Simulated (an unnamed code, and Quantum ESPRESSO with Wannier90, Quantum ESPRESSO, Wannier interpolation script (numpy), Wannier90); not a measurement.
# PtRh: Hall conductivities by two programs

Aim: run one cell of PtRh through two programs and see how far the Hall conductivities agree.

Program: unnamed code, and Quantum ESPRESSO with Wannier90. Level of theory: PBEsol, plane waves, spinors with spin–orbit coupling; Wannier interpolation. Results are calculated unless marked as measured.

## 1. The starting structure

It takes space group R-3m (No. 166, trigonal). Conventional cell: a = 2.741 Å, b = 2.741 Å, c = 13.429 Å, α = 90.00°, β = 90.00°, γ = 120.00°. Rh has 6 Rh at 2.74 Å and 6 Pt at 2.74 Å nearest. Nearest to Pt lie 6 Pt at 2.74 Å and 6 Rh at 2.74 Å. Farther neighbours are not listed.

The cell is taken from the Materials Project. The cell comes from a database of computed structures and need not be a phase that has been made.

## 2. Self-consistent run, the unnamed code

A spin Hall current needs spin–orbit coupling here, so the states are spinors from the start. The run fixes the density and the energy scale for the windows of the Wannier step. A path through the zone is solved too, as a test for the model.

File input.yaml:

```yaml
crystal:
  lattice:
    - [1.370260657, 0.7911203592, 4.4762400203]
    - [-1.370260657, 0.7911203592, 4.4762400203]
    - [0.0, -1.5822407183, 4.4762400203]
  atoms:
    - { symbol: Rh, position: [0.5, 0.5, 0.5] }
    - { symbol: Pt, position: [0.0, 0.0, 0.0] }
kpoints:
  mp_grid: { grid: [9, 9, 9] }
  band_path:
    path:
      - [0.0, 0.0, 0.0]
      - [0.5, 0.5, 0.5]
      - [0.8125091906, 0.1874908094, 0.5]
      - [0.5, -0.1874908094, 0.1874908094]
      - [0.5, 0.0, 0.0]
      - [0.0, 0.0, 0.0]
    npoints: 15
scf:
  occupations: { method: fermi_dirac, width: 0.05 }
  n_extra_bands: 19
  max_iter: 120
hamiltonian:
  xc: pbesol
magnetization:
  noncollinear: true
  spin_orbit: true
output:
  write_bands: true
  eigenvalues: true
checkpoint:
  write: ck
```

Run with:

```console
dft run input.yaml --threads 2 --pin off --max-ram 6144MiB --backend cpu --events-out ev --progress --plain --runs-dir out
```

Numbers of over 12 decimals in the logs are rounded to 6 here.

The program printed:

```text
[...]
k-point 0: bands = [... 31 lower, 21.3029, 21.3507, 21.3507, 22.4226, 22.4226, 22.7300, 22.7300, 23.0520, ... 15 higher]
  k-point 1: bands = [... 31 lower, 20.7589, 21.1767, 21.1767, 21.4164, 21.4164, 22.7372, 22.7372, 24.8932, ... 15 higher]
  k-point 2: bands = [... 31 lower, 20.1927, 20.8727, 20.8727, 21.7873, 21.7873, 22.3943, 22.3943, 26.8786, ... 15 higher]
  k-point 84: bands = [... 31 lower, 20.3976, 20.6933, 20.6933, 21.2101, 21.2101, 22.0460, 22.0460, 22.4515, ... 15 higher]
[key lines of the parts left out:]
SCF converged after 9 iterations
Magnetization: |M| = 0.0000 μB,  M = (+0.0000, +0.0000, +0.0000) μB
Free energy (F): -18758.333351 eV
Fermi energy:    22.560794 eV
```

The job ended after 20 s (2 threads of Arm Neoverse V2, shared host; peak memory 0.55 GiB; 39 s of CPU time).

Numbers from this step:

```
Fermi energy : 22.56 eV
```

The run, held to time reversal, converged; its Fermi energy lies at 22.56 eV on this program's zero.

## 3. The Wannier set

Hall sums need up to millions of k-points, far too many to solve directly. Wannier functions carry the Hamiltonian from a coarse mesh to any point. States in the frozen window are kept exactly on the mesh, and the wide outer window gives the s and p orbitals states to project on.

Trial orbitals: Rh 5s, Rh 5p, Rh 4d, Pt 6s, Pt 6p and Pt 5d (36 spinor functions). The windows are counted from the Fermi energy of the run before: outer to 41.7 eV above it, frozen to 3.0 eV.

input.yaml, the sections that differ from step 2:

```yaml
kpoints:
  mp_grid: { grid: [9, 9, 9] }
checkpoint:
  read: ck
output:
  wannier:
    kmesh: [6, 6, 6]
    projections:
      - { species: Rh, l: s, shell: 5 }
      - { species: Rh, l: p, shell: 5 }
      - { species: Rh, l: d, shell: 4 }
      - { species: Pt, l: s, shell: 6 }
      - { species: Pt, l: p, shell: 6 }
      - { species: Pt, l: d, shell: 5 }
    seedname: w
    disentanglement: { window: [12.84, 64.29], frozen_window: [12.84, 25.56] }
# crystal, scf, hamiltonian, magnetization: as in step 2
```

The program printed:

```text
[...]
Rh: the file doesn't list 5p, so it is added from the neutral free atom; the dataset's partial waves leave at most 1.1e-4 of an orbital's norm unspanned inside its sphere
Pt: the file doesn't list 6p, so it is added from the neutral free atom; the dataset's partial waves leave at most 1.5e-2 of an orbital's norm unspanned inside its sphere
[...]
k-point 0: bands = [... 31 lower, 21.3029, 21.3507, 21.3507, 22.4226, 22.4226, 22.7300, 22.7300, 23.0521, ... 15 higher]
  k-point 1: bands = [... 31 lower, 20.7589, 21.1767, 21.1767, 21.4164, 21.4164, 22.7373, 22.7373, 24.8933, ... 15 higher]
  k-point 2: bands = [... 31 lower, 20.1927, 20.8728, 20.8728, 21.7874, 21.7874, 22.3944, 22.3944, 26.8786, ... 15 higher]
  k-point 84: bands = [... 31 lower, 20.3977, 20.6933, 20.6933, 21.2101, 21.2101, 22.0460, 22.0460, 22.4515, ... 15 higher]
[key lines of the parts left out:]
SCF converged after 3 iterations
Magnetization: |M| = 0.0000 μB,  M = (+0.0000, +0.0000, +0.0000) μB
Free energy (F): -18758.333351 eV
Fermi energy:    22.560813 eV
```

It took 74 s on 2 threads; peak memory 1.4 GiB.

The run wrote the overlaps, projections and energies for the next step.

## 4. Berry-phase sums

Now the model is summed over the zone. Several meshes show the convergence; the finer ones use the symmetry of the state to skip equivalent points.

A script picks the subspace from the projections, lowers the spread by a short descent, and takes spin and orbital operators from the orthonormalised projections. Pairs of states closer than 0.02 eV are damped in the spin and orbital sums (the key broadening serves the optics alone). Meshes are rounded to multiples of the Wannier mesh, and the results are averaged over the point group, which imposes its zeros and equalities. The tops of the windows are set anew from the energies on the Wannier mesh. The key l_leaves_out drops the listed p shells from the orbital operator. 

File berry.in:

```
seed = w
model = projections
fermi_energy = 22.56079
temperature = 300
threads = 2
electrons = 19
meshes = 18 18 18  36 36 36  54 54 54
reduce_mesh = true
outer_window = 12.84 63.27
frozen_window = 12.84 25.56
subspace_iterations = 15
spread_steps = 150
start = atomic
l_leaves_out = 2 5  # p shells of the metals
broadening = 0.05
bands_file = bands.tsv
path = 0 0 0  0.5 0.5 0.5  0.81250919 0.18749081 0.5  0.5 -0.18749081 0.18749081  0.5 0 0  0 0 0
check_window = 1.5
```

Run with:

```console
python berry.py berry.in
```

The program printed:

```text
Wannier interpolation of Berry-phase quantities

 bands 88, functions 36, k-points 216 (6 6 6), neighbours 8
 states in the outer window: 64 to 70; frozen: 20 to 24
 subspace: Omega_I = 29.4601 A^2 after 15 iterations; least singular value of the projections 4.98e-02; spread descent 69 steps; share on the trial orbitals 0.9918
 total spread 47.7388 A^2
   n      centre (A)                     spread (A^2)
   1    0.0000    0.0000    6.7144     1.7164
   2    0.0000    0.0000    6.7144     1.7164
   3    0.0000    0.0000    6.7144     2.2167
   4    0.0000    0.0000    6.7144     2.2167
   5    0.0000    0.0000    6.7144     2.1746
   6    0.0000    0.0000    6.7144     2.1746
[...]
sums are averaged over 24 operations of the point group (12 with time reversal)
 Fermi level of the model for 19 electrons at 300 K: 22.5801 eV (+19 meV from the typed one)

 bands on the path within 1.5 eV of the Fermi level: miss against the run's own, r.m.s. 2.5 meV, largest 24 meV (938 levels)
 model ready after 40 s

 anomalous Hall conductivity at the Fermi level (S/cm)
   mesh            T = 0: yz          zx          xy    |  T: yz          zx          xy       seconds   points summed
   18   18   18          0.0         0.0         0.0  |         0.0         0.0         0.0       8.5      5832
   36   36   36          0.0         0.0         0.0  |         0.0         0.0         0.0       9.6      6912
   54   54   54          0.0         0.0         0.0  |         0.0         0.0         0.0      25.6     18360
 mesh 18 18 18: spin Hall z:xy x:yz y:zx    1407.4    1940.0    1982.7; orbital    2891.2    3119.1    3259.1; Nernst   0.000   0.000   0.000
 mesh 36 36 36: spin Hall z:xy x:yz y:zx    1296.0    1903.6    1929.4; orbital    2866.0    2984.8    3285.0; Nernst   0.000   0.000   0.000
 mesh 54 54 54: spin Hall z:xy x:yz y:zx    1284.3    1882.1    1901.0; orbital    2849.7    3043.2    3308.1; Nernst   0.000   0.000   0.000
 largest part removed by the averaging on the shifted mesh 18 18 18 (noise of model and mesh): ahc 0, shc 56, ohc 94

 at the Fermi level, T = 300 K: states below 18.994, density of states 3.079 /eV a cell
[...]
plasma energies xx yy zz (eV):    7.165    7.165    7.420
[...]
spin Hall conductivity ((hbar/e) S/cm); rows current, columns field
   x       -17.5        0.0        0.0
             0.0       17.5     1882.1
             0.0    -1901.0        0.0
   y         0.0       17.5    -1882.1
            17.5        0.0        0.0
          1901.0        0.0        0.0
   z         0.0     1284.3        0.0
         -1284.3        0.0        0.0
             0.0        0.0        0.0
 orbital (atom-centred) Hall conductivity ((hbar/e) S/cm); rows current, columns field
   x       298.1        0.0        0.0
             0.0     -298.1     3043.2
             0.0    -3308.1        0.0
   y         0.0     -298.1    -3043.2
          -298.1        0.0        0.0
          3308.1        0.0        0.0
   z         0.0     2849.7        0.0
         -2849.7        0.0        0.0
             0.0        0.0        0.0
[...]
done after 84 s
```

The job ended after 84 s (2 threads; peak memory 1 GiB).

The model follows the run's bands within 1.5 eV of the Fermi energy to 2.5 meV r.m.s. and 24 meV at worst, inside the 50 and 400 meV that were set as limits.

On the meshes from coarse to fine the spin Hall component z:xy at 300 K reads 1407, 1296 and 1284 (hbar/e) S/cm. The last step changes it by under 1 %, so at the Fermi energy the sum has settled for this model.

T = 300 K, mesh [54, 54, 54]. The spin Hall conductivity by shift of the Fermi energy, zero at the neutral filling; values in (hbar/e) S/cm:

```
shift of the Fermi energy (eV)  z:xy  x:yz  y:zx
                         -1.50   169   691   360
                         -1.40  95.9   433   162
                         -1.30  58.3   191  30.9
                         -1.20   257   190   139
                         -1.10   271   233   227
                         -1.00   343   290   346
                         -0.90   496   389   501
                         -0.80   672   513   673
                         -0.65   912   744   944
                         -0.55  1097   900  1122
                         -0.45  1200   952  1169
                         -0.35  1220  1058  1247
                         -0.25  1138  1129  1307
                         -0.15  1099  1443  1589
                         -0.05  1182  1777  1823
                          0.00  1284  1882  1901
                          0.05  1403  1960  1963
                          0.15  1623  2014  1971
                          0.25  1865  1988  1907
                          0.35  1956  1898  1807
                          0.45  1794  1734  1689
                          0.55  1422  1508  1521
                          0.65  1096  1274  1286
                          0.80   742   940   963
                          0.90   631   783   868
                          1.00   573   637   680
                          1.10   524   561   583
                          1.20   482   518   534
                          1.30   444   484   495
                          1.40   405   451   459
                          1.50   373   423   429
```

## 5. Self-consistent run, Quantum ESPRESSO

The second program starts from the same cell.

File scf.in:

```
&control
  calculation = 'scf', prefix = 'w', outdir = './tmp', pseudo_dir = './pseudo'
/
&system
  ibrav = 0, nat = 2, ntyp = 2
  ecutwfc = 75
  occupations = 'smearing', smearing = 'fd', degauss = 0.003675
  nbnd = 55
  noncolin = .true., lspinorb = .true.
/
&electrons
  conv_thr = 1e-09, mixing_beta = 0.4, mixing_mode = 'plain', electron_maxstep = 100
/
CELL_PARAMETERS angstrom
 1.37026066 0.79112036 4.47624002
 -1.37026066 0.79112036 4.47624002
 0.00000000 -1.58224072 4.47624002
ATOMIC_SPECIES
 Rh 1.0 Rh.upf
 Pt 1.0 Pt.upf
ATOMIC_POSITIONS crystal
 Rh 0.50000000 0.50000000 0.50000000
 Pt 0.00000000 0.00000000 0.00000000
K_POINTS automatic
 9 9 9 0 0 0
```

Run with:

```console
OMP_NUM_THREADS=1 mpirun -n 2 pw.x -nk 2 -in scf.in > scf.out
```

The program printed:

```text
[excerpt: banner, timings and solver notes left out]
Program PWSCF v.7.5 starts
     bravais-lattice index     =            0
     lattice parameter (alat)  =       8.9718  a.u.
     unit-cell volume          =     196.4749 (a.u.)^3
     number of atoms/cell      =            2
     number of atomic types    =            2
     number of electrons       =        35.00
     number of Kohn-Sham states=           55
[...]
Called by electrons:
     Called by c_bands:
     Called by *egterg:
     Called by h_psi:
     General routines
     Parallel routines
=------------------------------------------------------------------------------=
   JOB DONE.
=------------------------------------------------------------------------------=
=------------------------------------------------------------------------------=
   JOB DONE.
=------------------------------------------------------------------------------=
[key lines of the parts left out:]
!    total energy              =    -495.97634177 Ry
the Fermi energy is    22.7880 ev
convergence has been achieved in  11 iterations
```

Hardware: 2 MPI ranks.

Numbers from this step:

* Fermi energy: 22.79 eV

The run, held to time reversal, converged; its Fermi energy lies at 22.79 eV on this program's zero.

## 6. Non-self-consistent run

This interface needs every point of a uniform mesh, without symmetry, and many empty states for the outer window.

File nscf.in:

```
&control
  calculation = 'nscf', prefix = 'w', outdir = './tmp', pseudo_dir = './pseudo', verbosity = 'low'
/
&system
  ibrav = 0, nat = 2, ntyp = 2
  ecutwfc = 75
  occupations = 'smearing', smearing = 'fd', degauss = 0.003675
  nbnd = 90
  noncolin = .true., lspinorb = .true.
  nosym = .true., noinv = .true.
/
&electrons
  conv_thr = 1e-09, mixing_beta = 0.4, mixing_mode = 'plain', electron_maxstep = 100, diago_full_acc = .true.
/
CELL_PARAMETERS angstrom
 1.37026066 0.79112036 4.47624002
 -1.37026066 0.79112036 4.47624002
 0.00000000 -1.58224072 4.47624002
ATOMIC_SPECIES
 Rh 1.0 Rh.upf
 Pt 1.0 Pt.upf
ATOMIC_POSITIONS crystal
 Rh 0.50000000 0.50000000 0.50000000
 Pt 0.00000000 0.00000000 0.00000000
K_POINTS crystal
216
 0.0000000000 0.0000000000 0.0000000000 0.00462963
 0.0000000000 0.0000000000 0.1666666667 0.00462963
 0.0000000000 0.0000000000 0.3333333333 0.00462963
 ... (the rest of the uniform mesh)
```

Run with:

```console
OMP_NUM_THREADS=1 mpirun -n 2 pw.x -nk 2 -in nscf.in > nscf.out
```

The program printed:

```text
[excerpt: banner, timings and solver notes left out]
[banner, memory and clock lines left out]
     bravais-lattice index     =            0
     lattice parameter (alat)  =       8.9718  a.u.
     unit-cell volume          =     196.4749 (a.u.)^3
     number of atoms/cell      =            2
     number of atomic types    =            2
     number of electrons       =        35.00
     number of Kohn-Sham states=           90
     kinetic-energy cutoff     =      75.0000  Ry
     charge density cutoff     =     300.0000  Ry
[...]
Dense  grid:    17255 G-vectors     FFT dimensions: (  50,  50,  50)
     The potential is recalculated from file :
     ./tmp/w.save/charge-density
     Starting wfcs are   40 randomized atomic wfcs +   50 random wfcs
     Band Structure Calculation
     End of band structure calculation
     Number of k-points >= 100: set verbosity='high' to print the bands.
     the Fermi energy is    22.7556 ev
     (compare with:    22.7880 eV, computed in scf)
     XML data file, pseudopotentials, collected wavefunctions
```

## 7. Overlaps, projections and spin matrices

Overlaps between neighbouring points give spreads and the position operator; the spin matrices serve the spin current.

File pw2wan.in:

```
&inputpp
  outdir = './tmp', prefix = 'w', seedname = 'w'
  write_mmn = .true., write_amn = .true., write_spn = .true., spn_formatted = .true.
/
```

Run with:

```console
OMP_NUM_THREADS=1 mpirun -n 2 pw2wannier90.x -in pw2wan.in > pw2wannier90.out
```

The program printed:

```text
[excerpt: banner, timings and solver notes left out]
[banner, memory and clock lines left out]
     Reading nscf_save data
     ./tmp/w.save/
     IMPORTANT: XC functional enforced from input :
     Exchange-correlation= PBESOL
                           (   1   4  10   8   0   0   0)
     Any further DFT definition will be discarded
     Please, verify this is what you really want
     Reading collected, re-writing distributed wavefunctions
      Spin CASE ( non-collinear )
  Wannier mode is: standalone
  -----------------
  *** Reading nnkp
  -----------------
[...]
0.000000    0.000000    1.414248  1  1  1    1.000000
[... cut ...]
  *** Compute  A projections
  Number of local k points =      216
  AMN calculated
  ---------------
  *** Compute  M
  ---------------
  Number of local k points =      216
  MMN calculated
  ------------------
  *** Compute  Spin
  ------------------
  Number of local k points =      216
  SPIN calculated
  *** Orbital terms are not computed
  *** SHC terms are not computed
  ----------------
  *** Write bands
  ----------------
  *** Plot info is not printed
  *** Parity info is not printed
  ------------
  *** Stop pp
  ------------
     Internal routines:
     Internal routines:
```

## 8. Wannier90

Wannier90 first disentangles the subspace, then fixes the gauge.

File w.win:

```
num_wann = 36
num_bands = 74
exclude_bands = 1-16
dis_win_max = 66.08
dis_froz_max = 25.79
dis_num_iter = 200
dis_conv_tol = 1e-7
dis_mix_ratio = 0.8
num_iter = 200
conv_tol = 1e-6
conv_window = 4
num_print_cycles = 50
guiding_centres = true
spinors = true
spn_formatted = true
write_u_matrices = true
begin projections
f=0.500000,0.500000,0.500000:s;p;d
f=0.000000,0.000000,0.000000:s;p;d
end projections
begin unit_cell_cart
ang
 1.37026066 0.79112036 4.47624002
 -1.37026066 0.79112036 4.47624002
 0.00000000 -1.58224072 4.47624002
end unit_cell_cart
begin atoms_frac
Rh 0.50000000 0.50000000 0.50000000
Pt 0.00000000 0.00000000 0.00000000
end atoms_frac
mp_grid = 6 6 6
begin kpoints
 0.0000000000 0.0000000000 0.0000000000
 0.0000000000 0.0000000000 0.1666666667
 0.0000000000 0.0000000000 0.3333333333
 ... (the rest of the uniform mesh)
end kpoints
```

Run with:

```console
OMP_NUM_THREADS=1 mpirun -n 2 wannier90.x w > wannier90.out
```

The program printed:

```text
[excerpt: banners, tables of k-points and intermediate centres left out]
                                    SYSTEM
                                    ------
                              Lattice Vectors (Ang)
                    a_1     1.370261   0.791120   4.476240
                    a_2    -1.370261   0.791120   4.476240
                    a_3     0.000000  -1.582241   4.476240
                   Unit Cell Volume:      29.11457  (Ang^3)
                        Reciprocal-Space Vectors (Ang^-1)
                    b_1     2.292697   1.323689   0.467892
[...]
 All done: wannier90 exiting
```

Wannier90's subspace iteration was stopped at its cap, which is common practice; the check of the interpolation is the first test of the model.

Read from the output:

```
gauge-invariant spread : 28.15 Å²
diagonal spread        : 0.02301 Å²
off-diagonal spread    : 8.220 Å²
total spread           : 36.39 Å²
```

Interpolated by postw90 (geninterp) along a path through the zone, the model misses the run's bands near the Fermi energy by 3.7 meV r.m.s. (23 meV at most).

[end of part 1 of 2]

[Logs and program files are shortened in this print: banners, set-up blocks, solver, clock and traceback lines can be left out without a mark of their own.]

[Logs are printed without paths, hosts, clocks, repeated set-up lines and the standing remarks that a program may print on its own settings, such as how far it seeks lower states.]

[Hosts, paths, dates, database ids (printed as entryN), source tags and the programs' standing remarks are cut or masked in the printed files.]

[Where a cell is said to come from a database of computed structures, the database is the Materials Project.]

[Lattice constants of own cells that a recipe calls measured were typed without a cited source.]
